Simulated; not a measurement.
## GaSb under biaxial strain, [001] free

How do the gap, the valleys and the masses of GaSb change in a film strained to its substrate, grown along [001]? The cell was relaxed beforehand at this level; its volume lies 0.7 % over that of the starting entry.

Program: an electronic-structure code. Level of theory: DFT r2SCAN, spin-orbit coupling, plane waves, PAW; PAW set soft_1. Results are calculated unless marked as measured.

The database entry behind the starting cell differs from later determinations by our own check (about 0.4 % long), so it need not match the best structure at ambient conditions.

## 1. Starting point

The structure is cubic, space group F-43m (No. 216). The conventional cell has a = 6.133 Å, b = 6.133 Å, c = 6.133 Å, α = 90.00°, β = 90.00°, γ = 90.00°. Nearest to Ga lie 4 Sb at 2.66 Å. Sb has 4 Ga at 2.66 Å nearest. Farther neighbours are not listed.

Structure file:

```cif
data_structure
_symmetry_space_group_name_H-M 'P 1'
_symmetry_Int_Tables_number 1
_cell_length_a 4.3367
_cell_length_b 4.3367
_cell_length_c 4.3367
_cell_angle_alpha 60.000
_cell_angle_beta 60.000
_cell_angle_gamma 60.000
_cell_volume 57.67
loop_
_atom_site_label
_atom_site_type_symbol
_atom_site_fract_x
_atom_site_fract_y
_atom_site_fract_z
_atom_site_occupancy
Ga1 Ga 0.00000 0.00000 0.00000 1
Sb2 Sb 0.75000 0.75000 0.75000 1
```

## 2. Tight relaxation

The runs that follow take small differences, which need a base closer to rest than an ordinary relaxation gives.

Contents of input.yaml:

```yaml
crystal:
  lattice:
    - [0.0, 3.0664955282, 3.0664955282]
    - [3.0664955282, 0.0, 3.0664955282]
    - [3.0664955282, 3.0664955282, 0.0]
  atoms:
    - { symbol: Ga, position: [0.0, 0.0, 0.0] }
    - { symbol: Sb, position: [0.75, 0.75, 0.75] }
kpoints:
  mp_grid: { grid: [8, 8, 8] }
hamiltonian:
  xc: r2scan
  pseudopotentials: { kind: paw_fr, paw: { folder: soft_1 } }
scf:
  occupations: { method: gaussian, width: 0.01 }
output:
  forces: true
  stress: true
  eigenvalues: true
magnetization:
  noncollinear: true
  spin_orbit: true
relax:
  adjacent_minimum: "off"
  f_tol: 0.001
  max_steps: 60
  cell: { stress_tol: 0.01 }
```

Started as:

```
$ dft run input.yaml --threads 4 --pin off --max-ram 9216MiB --backend cpu --events-out ev --progress --plain --runs-dir out
```

Numbers of over 12 decimals in the logs are rounded to 6 here.

The log of the run:

```text
Engine: dft, x86_64-unknown-linux-gnu
Pseudopotentials: kind: paw_fr
Pseudopotential: Ga, paw, valence charge 13, recommended cutoff 500 eV (meta_gga), soft_1/Ga.paw
Pseudopotential: Sb, paw, valence charge 15, recommended cutoff 500 eV (meta_gga), soft_1/Sb.paw
Functional definition: r2SCAN
  parameter k0 = 0.174
  parameter k1 = 0.065
  parameter a1 = 4.9479
[...]
F+E_penalty+E_count = -10276.65464661 eV   max|allowed force component| = 9.136e-17 eV/Å   (the final SCF, on the basis selected at the relaxed cell)
  cell:  # Å, volume = 57.6709 Å³
    - [0.0, 3.0664955282, 3.0664955282]
    - [3.0664955282, 0.0, 3.0664955282]
    - [3.0664955282, 3.0664955282, 0.0]
  atoms:
    - { symbol: Ga, position: [0.0, 0.0, 0.0] }
    - { symbol: Sb, position: [0.750000, 0.750000, 0.750000] }
[key lines of the parts left out:]
SCF converged after 6 iterations
Magnetization: |M| = 0.0000 μB,  M = (+0.0000, +0.0000, +0.0000) μB
Free energy (F): -10276.654647 eV
Fermi energy:    7.858404 eV
P = ⅓ Tr σ = -0.0007 GPa (-0.007 kbar)
```

It took 50 s on 4 threads of Intel Xeon at 2.50GHz (Skylake/Cascade Lake), shared host; peak memory 0.82 GiB; 2.2 min of CPU time.

Little changed from the start: no atom moved by 0.005 Å and no cell edge by 0.1 %.

Numbers from this step:

```
free energy                         : -10276.6546 eV
pressure                            : -6.77e-4 GPa
energy per atom                     : -5138.3273 eV
volume per atom                     : 28.84 Å³/atom
VBM k                               : 0, 0, 0
CBM k                               : 0, 0, 0
gap on the ground-state mesh        : 0.2017 eV
direct gap on the ground-state mesh : 0.2017 eV
```

## 3. Cell, strain +0 %

A self-consistent run at this geometry gives its density, potential and energy.

The unstrained member of the series.

Edit input.yaml of step 2 so:

```diff
@@ -14,3 +14,3 @@
 scf:
-  occupations: { method: gaussian, width: 0.01 }
+  occupations: { method: gaussian, width: 0.02 }
 output:
@@ -22,6 +22 @@
   spin_orbit: true
-relax:
-  adjacent_minimum: "off"
-  f_tol: 0.001
-  max_steps: 60
-  cell: { stress_tol: 0.01 }
```

The log of the run:

```text
[...]
Crystal: 2 atoms, lattice volume = 57.671 Å³
Basis set: ecut = 500 eV, 1459 PW (Γ), exchange–correlation on 128×128×128 points (64 copies of the dense FFT grid, shifted against one another)
Bands: 36, of which v1, the nominal top of the filled ones, is band 28 counted from 1 (27 counted from 0)
[...]
k-point 0: bands = [... 24 lower, 7.7574, 7.7574, 7.7574, 7.7574, 7.9591, 7.9591, 10.3952, 10.3952, ... 4 higher]
  k-point 1: bands = [... 24 lower, 7.0531, 7.0531, 7.4842, 7.4847, 8.8573, 8.8573, 10.8130, 10.8130, ... 4 higher]
  k-point 2: bands = [... 24 lower, 6.5902, 6.5902, 7.0053, 7.0056, 8.6297, 8.6297, 11.3550, 11.3550, ... 4 higher]
  k-point 28: bands = [... 24 lower, 3.8981, 4.2218, 4.3382, 4.3545, 11.3216, 11.6947, 12.1577, 12.2007, ... 4 higher]
[key lines of the parts left out:]
SCF converged after 8 iterations
Magnetization: |M| = 0.0000 μB,  M = (+0.0000, +0.0000, +0.0000) μB
Free energy (F): -10276.654647 eV
Fermi energy:    7.858902 eV
P = ⅓ Tr σ = -0.0005 GPa (-0.005 kbar)
```

Run time: 24 s. Hardware: 4 threads; peak memory 0.81 GiB; 61 s of CPU time.

The pressure is 0.00 GPa.

The run ends at a pressure of 0.00 GPa.

## 4. Band edges, strain +0 %

Central differences along 13 directions give the curvature at each extremum. Two step lengths are used, which the caption names.

input.yaml, the sections that differ from step 3:

```yaml
scf:
  occupations: { method: gaussian, width: 0.01 }
  n_extra_bands: 16
output:
  eigenvalues: true
  eigenstates:
    kpoints:
      - [0.0, 0.0, 0.0]
      - [0.0, 0.003904383, 0.003904383]
      - [0.003904383, 0.0, 0.003904383]
      - [0.003904383, 0.003904383, 0.0]
      - [0.002760816, 0.002760816, 0.005521632]
      - [-0.002760816, 0.002760816, 0.0]
      - [0.002760816, 0.005521632, 0.002760816]
      - [-0.002760816, 0.0, 0.002760816]
      [... 204 more points cut here ...]
checkpoint:
  read: start.run
  write: ck
  compress: false
  write_wavefunctions: false
  write_every: 100000
# crystal, kpoints, hamiltonian, magnetization: as in step 3
```

The log of the run:

```text
[...]
Crystal: 2 atoms, lattice volume = 57.671 Å³
Basis set: ecut = 500 eV, 1459 PW (Γ), exchange–correlation on 128×128×128 points (64 copies of the dense FFT grid, shifted against one another)
Bands: 44, of which v1, the nominal top of the filled ones, is band 28 counted from 1 (27 counted from 0)
Symmetry: 24 space group operations + 24 with time reversal
[...]
k-point 0: bands = [... 24 lower, 7.7574, 7.7574, 7.7574, 7.7574, 7.9591, 7.9591, 10.3952, 10.3952, ... 12 higher]
  k-point 1: bands = [... 24 lower, 7.0530, 7.0530, 7.4842, 7.4847, 8.8573, 8.8573, 10.8130, 10.8130, ... 12 higher]
  k-point 2: bands = [... 24 lower, 6.5902, 6.5902, 7.0053, 7.0056, 8.6297, 8.6297, 11.3550, 11.3550, ... 12 higher]
  k-point 28: bands = [... 24 lower, 3.8981, 4.2218, 4.3382, 4.3545, 11.3216, 11.6947, 12.1577, 12.2007, ... 12 higher]
[key lines of the parts left out:]
SCF converged after 3 iterations
Magnetization: |M| = 0.0000 μB,  M = (+0.0000, +0.0000, +0.0000) μB
Free energy (F): -10276.654647 eV
Fermi energy:    7.858395 eV
```

Run time: 96 s. Hardware: 4 threads; peak memory 1 GiB.

Principal masses from central differences at 0.008 and 0.03 1/Å; none where several bands meet, where no mass tensor could be fitted or where the gap at the point is too small for a parabola. Band extrema:

```csv
band,point,k1,k2,k3,valleys in the zone,degeneracy,E - E_VBM (eV),direct gap there (eV),m1 (m_e),m2 (m_e),m3 (m_e),DOS mass of one valley (m_e),conductivity mass (m_e),non-parabolicity (1/eV)
conduction,Γ,0,0,0,1,2,0.2017,0.2017,0.0154,0.0154,0.0154,0.0154,0.0154,4.1
conduction,L,0,0,-0.5,4,2,0.4669,1.699,0.0876,0.0876,1.68,0.235,0.128,0.51
conduction,Γ-X,0,0.4162,0.4162,6,2,0.8791,3.538,0.198,0.198,1.27,0.368,0.275,-
valence,Γ,0,0,0,1,4,0,0.2017,-,-,-,-,-,-
```

The gap is 0.202 eV.

## 5. Cell, strain -0.5 %

The strain in the plane is imposed. The free axis is adjusted in a few runs until its stress vanishes, with the ions relaxed where symmetry leaves them free; the last run is shown.

The cell differs from the one that the last finished run ended in (c 4.337 → 4.315 Å, γ 60.0 → 59.7°; other edges change by under 0.2 %).

input.yaml, the sections that differ from step 4:

```yaml
crystal:
  lattice:
    - [0.0, 3.0511630506, 3.0794711083]
    - [3.0511630506, 0.0, 3.0794711083]
    - [3.0511630506, 3.0511630506, 0.0]
  atoms:
    - { symbol: Ga, position: [0.0, 0.0, 0.0] }
    - { symbol: Sb, position: [0.75, 0.75, 0.75] }
scf:
  occupations: { method: gaussian, width: 0.02 }
output:
  forces: true
  stress: true
  eigenvalues: true
# kpoints, hamiltonian, magnetization: as in step 4
# checkpoint: removed
```

The log of the run:

```text
[...]
Crystal: 2 atoms, lattice volume = 57.337 Å³
Basis set: ecut = 500 eV, 1459 PW (Γ), exchange–correlation on 128×128×128 points (64 copies of the dense FFT grid, shifted against one another)
Bands: 36, of which v1, the nominal top of the filled ones, is band 28 counted from 1 (27 counted from 0)
Symmetry: 8 space group operations + 8 with time reversal
[...]
k-point 0: bands = [... 24 lower, 7.8156, 7.8156, 7.8537, 7.8537, 8.0788, 8.0788, 10.4691, 10.4691, ... 4 higher]
  k-point 1: bands = [... 24 lower, 7.1245, 7.1279, 7.5594, 7.5600, 8.9560, 8.9584, 10.8874, 10.8916, ... 4 higher]
  k-point 2: bands = [... 24 lower, 6.6572, 6.6588, 7.0776, 7.0779, 8.7209, 8.7215, 11.4333, 11.4357, ... 4 higher]
  k-point 58: bands = [... 24 lower, 4.8285, 4.8285, 5.0807, 5.0807, 8.8010, 8.8010, 9.1514, 9.1514, ... 4 higher]
[key lines of the parts left out:]
SCF converged after 7 iterations
Magnetization: |M| = 0.0000 μB,  M = (+0.0000, +0.0000, +0.0000) μB
Free energy (F): -10276.653818 eV
Fermi energy:    7.966247 eV
P = ⅓ Tr σ = 0.3112 GPa (3.112 kbar)
```

The job ended after 40 s (4 threads; peak memory 0.9 GiB).

With a free strain of +0.42 %, built into this cell, the stress on the free axis is gone.

## 6. Band edges, strain -0.5 %

input.yaml, the sections that differ from step 5:

```yaml
scf:
  occupations: { method: gaussian, width: 0.01 }
  n_extra_bands: 16
output:
  eigenvalues: true
  eigenstates:
    kpoints:
      - [0.0, 0.0, 0.0]
      - [0.0, 0.003884861, 0.003884861]
      - [0.003884861, 0.0, 0.003884861]
      - [0.003920904, 0.003920904, 0.0]
      - [0.002747012, 0.002747012, 0.005494024]
      - [-0.002747012, 0.002747012, 0.0]
      - [0.002772498, 0.00551951, 0.002747012]
      - [-0.002772498, -2.5486e-05, 0.002747012]
      [... 151 more points cut here ...]
checkpoint:
  read: start.run
  write: ck
  compress: false
  write_wavefunctions: false
  write_every: 100000
# crystal, kpoints, hamiltonian, magnetization: as in step 5
```

The log of the run:

```text
[...]
Crystal: 2 atoms, lattice volume = 57.337 Å³
Basis set: ecut = 500 eV, 1459 PW (Γ), exchange–correlation on 128×128×128 points (64 copies of the dense FFT grid, shifted against one another)
Bands: 44, of which v1, the nominal top of the filled ones, is band 28 counted from 1 (27 counted from 0)
Symmetry: 8 space group operations + 8 with time reversal
[...]
k-point 0: bands = [... 24 lower, 7.8156, 7.8156, 7.8537, 7.8537, 8.0788, 8.0788, 10.4691, 10.4691, ... 12 higher]
  k-point 1: bands = [... 24 lower, 7.1245, 7.1279, 7.5594, 7.5600, 8.9560, 8.9584, 10.8874, 10.8916, ... 12 higher]
  k-point 2: bands = [... 24 lower, 6.6572, 6.6588, 7.0776, 7.0779, 8.7209, 8.7215, 11.4333, 11.4357, ... 12 higher]
  k-point 58: bands = [... 24 lower, 4.8285, 4.8285, 5.0807, 5.0807, 8.8011, 8.8011, 9.1514, 9.1514, ... 12 higher]
[key lines of the parts left out:]
SCF converged after 3 iterations
Magnetization: |M| = 0.0000 μB,  M = (+0.0000, +0.0000, +0.0000) μB
Free energy (F): -10276.653818 eV
Fermi energy:    7.966248 eV
```

Run time: 85 s. Hardware: 4 threads; peak memory 0.94 GiB; 5.2 min of CPU time.

Principal masses from central differences at 0.008 and 0.03 1/Å; none where several bands meet, where no mass tensor could be fitted or where the gap at the point is too small for a parabola; none for the valence maximum, since another band lies close below it and the curvature changes within a few kT or between the two step lengths. Band extrema:

```csv
band,point,k1,k2,k3,valleys in the zone,degeneracy,E - E_VBM (eV),direct gap there (eV),m1 (m_e),m2 (m_e),m3 (m_e),DOS mass of one valley (m_e),conductivity mass (m_e),non-parabolicity (1/eV)
conduction,Γ,0,0,0,1,2,0.2251,0.2251,0.0172,0.0172,0.0193,0.0178,0.0178,3.5
conduction,L,0,0.5,0,4,2,0.4592,1.717,0.087,0.089,1.68,0.235,0.129,0.52
valence,Γ,0,0,0,1,2,0,0.2251,-,-,-,-,-,-
```

The gap is 0.225 eV, +23 meV against the first member of the series.

## 7. Cell, strain +0.5 %

The cell differs from the one that the last finished run ended in (c 4.315 → 4.358 Å, α 60.2 → 59.8°, β 60.2 → 59.8°, γ 59.7 → 60.3°; other edges change by under 0.2 %).

input.yaml, the sections that differ from step 6:

```yaml
crystal:
  lattice:
    - [0.0, 3.0818280058, 3.0535199481]
    - [3.0818280058, 0.0, 3.0535199481]
    - [3.0818280058, 3.0818280058, 0.0]
  atoms:
    - { symbol: Ga, position: [0.0, 0.0, 0.0] }
    - { symbol: Sb, position: [0.75, 0.75, 0.75] }
scf:
  occupations: { method: gaussian, width: 0.02 }
output:
  forces: true
  stress: true
  eigenvalues: true
# kpoints, hamiltonian, magnetization: as in step 6
# checkpoint: removed
```

The log of the run:

```text
[...]
Crystal: 2 atoms, lattice volume = 58.003 Å³
Basis set: ecut = 500 eV, 1459 PW (Γ), exchange–correlation on 128×128×128 points (64 copies of the dense FFT grid, shifted against one another)
Bands: 36, of which v1, the nominal top of the filled ones, is band 28 counted from 1 (27 counted from 0)
Symmetry: 8 space group operations + 8 with time reversal
[...]
k-point 0: bands = [... 24 lower, 7.6631, 7.6631, 7.7017, 7.7017, 7.8401, 7.8401, 10.3217, 10.3217, ... 4 higher]
  k-point 1: bands = [... 24 lower, 6.9778, 6.9806, 7.4125, 7.4131, 8.7572, 8.7599, 10.7336, 10.7382, ... 4 higher]
  k-point 2: bands = [... 24 lower, 6.5194, 6.5206, 6.9382, 6.9386, 8.5380, 8.5388, 11.2754, 11.2778, ... 4 higher]
  k-point 58: bands = [... 24 lower, 4.6442, 4.6442, 4.8944, 4.8944, 8.5611, 8.5611, 8.9394, 8.9394, ... 4 higher]
[key lines of the parts left out:]
SCF converged after 9 iterations
Magnetization: |M| = 0.0000 μB,  M = (+0.0000, +0.0000, +0.0000) μB
Free energy (F): -10276.653837 eV
Fermi energy:    7.770867 eV
P = ⅓ Tr σ = -0.3017 GPa (-3.017 kbar)
```

The job ended after 41 s (4 threads; peak memory 0.91 GiB).

With a free strain of -0.42 %, built into this cell, the stress on the free axis is gone.

## 8. Band edges, strain +0.5 %

input.yaml, the sections that differ from step 7:

```yaml
scf:
  occupations: { method: gaussian, width: 0.01 }
  n_extra_bands: 16
output:
  eigenvalues: true
  eigenstates:
    kpoints:
      - [0.0, 0.0, 0.0]
      - [0.0, 0.003923905, 0.003923905]
      - [0.003923905, 0.0, 0.003923905]
      - [0.003887862, 0.003887862, 0.0]
      - [0.00277462, 0.00277462, 0.00554924]
      - [-0.00277462, 0.00277462, 0.0]
      - [0.002749134, 0.005523754, 0.00277462]
      - [-0.002749134, 2.5486e-05, 0.00277462]
      [... 151 more points cut here ...]
checkpoint:
  read: start.run
  write: ck
  compress: false
  write_wavefunctions: false
  write_every: 100000
# crystal, kpoints, hamiltonian, magnetization: as in step 7
```

The log of the run:

```text
[...]
Crystal: 2 atoms, lattice volume = 58.003 Å³
Basis set: ecut = 500 eV, 1459 PW (Γ), exchange–correlation on 128×128×128 points (64 copies of the dense FFT grid, shifted against one another)
Bands: 44, of which v1, the nominal top of the filled ones, is band 28 counted from 1 (27 counted from 0)
Symmetry: 8 space group operations + 8 with time reversal
[...]
k-point 0: bands = [... 24 lower, 7.6631, 7.6631, 7.7017, 7.7017, 7.8401, 7.8401, 10.3217, 10.3217, ... 12 higher]
  k-point 1: bands = [... 24 lower, 6.9779, 6.9806, 7.4125, 7.4131, 8.7573, 8.7600, 10.7336, 10.7382, ... 12 higher]
  k-point 2: bands = [... 24 lower, 6.5194, 6.5206, 6.9383, 6.9386, 8.5380, 8.5388, 11.2754, 11.2778, ... 12 higher]
  k-point 58: bands = [... 24 lower, 4.6443, 4.6443, 4.8944, 4.8944, 8.5611, 8.5611, 8.9394, 8.9394, ... 12 higher]
[key lines of the parts left out:]
SCF converged after 3 iterations
Magnetization: |M| = 0.0000 μB,  M = (+0.0000, +0.0000, +0.0000) μB
Free energy (F): -10276.653837 eV
Fermi energy:    7.770892 eV
```

Run time: 88 s. Hardware: 4 threads; peak memory 0.94 GiB.

Principal masses from central differences at 0.008 and 0.03 1/Å; none where several bands meet, where no mass tensor could be fitted or where the gap at the point is too small for a parabola; none for the valence maximum, since another band lies close below it and the curvature changes within a few kT or between the two step lengths. Band extrema:

```csv
band,point,k1,k2,k3,valleys in the zone,degeneracy,E - E_VBM (eV),direct gap there (eV),m1 (m_e),m2 (m_e),m3 (m_e),DOS mass of one valley (m_e),conductivity mass (m_e),non-parabolicity (1/eV)
conduction,Γ,0,0,0,1,2,0.1384,0.1384,0.0114,0.0134,0.0134,0.0127,0.0126,5
conduction,L,0,0.5,0,4,2,0.4331,1.672,0.0864,0.0882,1.68,0.234,0.128,0.53
valence,Γ,0,0,0,1,2,0,0.1384,-,-,-,-,-,-
```

The gap is 0.138 eV, -63 meV against the first member of the series.

## 9. Cell, strain -1 %

The cell differs from the one that the last finished run ended in (c 4.358 → 4.293 Å, α 59.8 → 60.3°, β 59.8 → 60.3°, γ 60.3 → 59.4°; other edges change by under 0.2 %).

input.yaml, the sections that differ from step 8:

```yaml
crystal:
  lattice:
    - [0.0, 3.0358305729, 3.0924466884]
    - [3.0358305729, 0.0, 3.0924466884]
    - [3.0358305729, 3.0358305729, 0.0]
  atoms:
    - { symbol: Ga, position: [0.0, 0.0, 0.0] }
    - { symbol: Sb, position: [0.75, 0.75, 0.75] }
scf:
  occupations: { method: gaussian, width: 0.02 }
output:
  forces: true
  stress: true
  eigenvalues: true
# kpoints, hamiltonian, magnetization: as in step 8
# checkpoint: removed
```

The log of the run:

```text
[...]
Crystal: 2 atoms, lattice volume = 57.002 Å³
Basis set: ecut = 500 eV, 1443 PW (Γ), exchange–correlation on 128×128×128 points (64 copies of the dense FFT grid, shifted against one another)
Bands: 36, of which v1, the nominal top of the filled ones, is band 28 counted from 1 (27 counted from 0)
Symmetry: 8 space group operations + 8 with time reversal
[...]
k-point 0: bands = [... 24 lower, 7.8767, 7.8767, 7.9521, 7.9521, 8.1992, 8.1992, 10.5437, 10.5437, ... 4 higher]
  k-point 1: bands = [... 24 lower, 7.1948, 7.2023, 7.6383, 7.6393, 9.0558, 9.0603, 10.9621, 10.9700, ... 4 higher]
  k-point 2: bands = [... 24 lower, 6.7215, 6.7248, 7.1553, 7.1559, 8.8122, 8.8134, 11.5126, 11.5174, ... 4 higher]
  k-point 58: bands = [... 24 lower, 4.9238, 4.9238, 5.1771, 5.1771, 8.9242, 8.9242, 9.2613, 9.2613, ... 4 higher]
[key lines of the parts left out:]
SCF converged after 7 iterations
Magnetization: |M| = 0.0000 μB,  M = (+0.0000, +0.0000, +0.0000) μB
Free energy (F): -10276.651277 eV
Fermi energy:    8.075664 eV
P = ⅓ Tr σ = 0.6337 GPa (6.337 kbar)
```

It took 36 s on 4 threads; peak memory 0.9 GiB; 1.8 min of CPU time.

With a free strain of +0.85 %, built into this cell, the stress on the free axis is gone.

(Part 1 of 3 ends here.)

[Launcher and loader lines and one remark on files are left out of these logs.]

[Logs are printed without paths, hosts, clocks, repeated set-up lines and the standing remarks that a program may print on its own settings, such as how far it seeks lower states.]

[Hosts, paths, dates, database ids (printed as entryN), source tags and the programs' standing remarks are cut or masked in the printed files.]
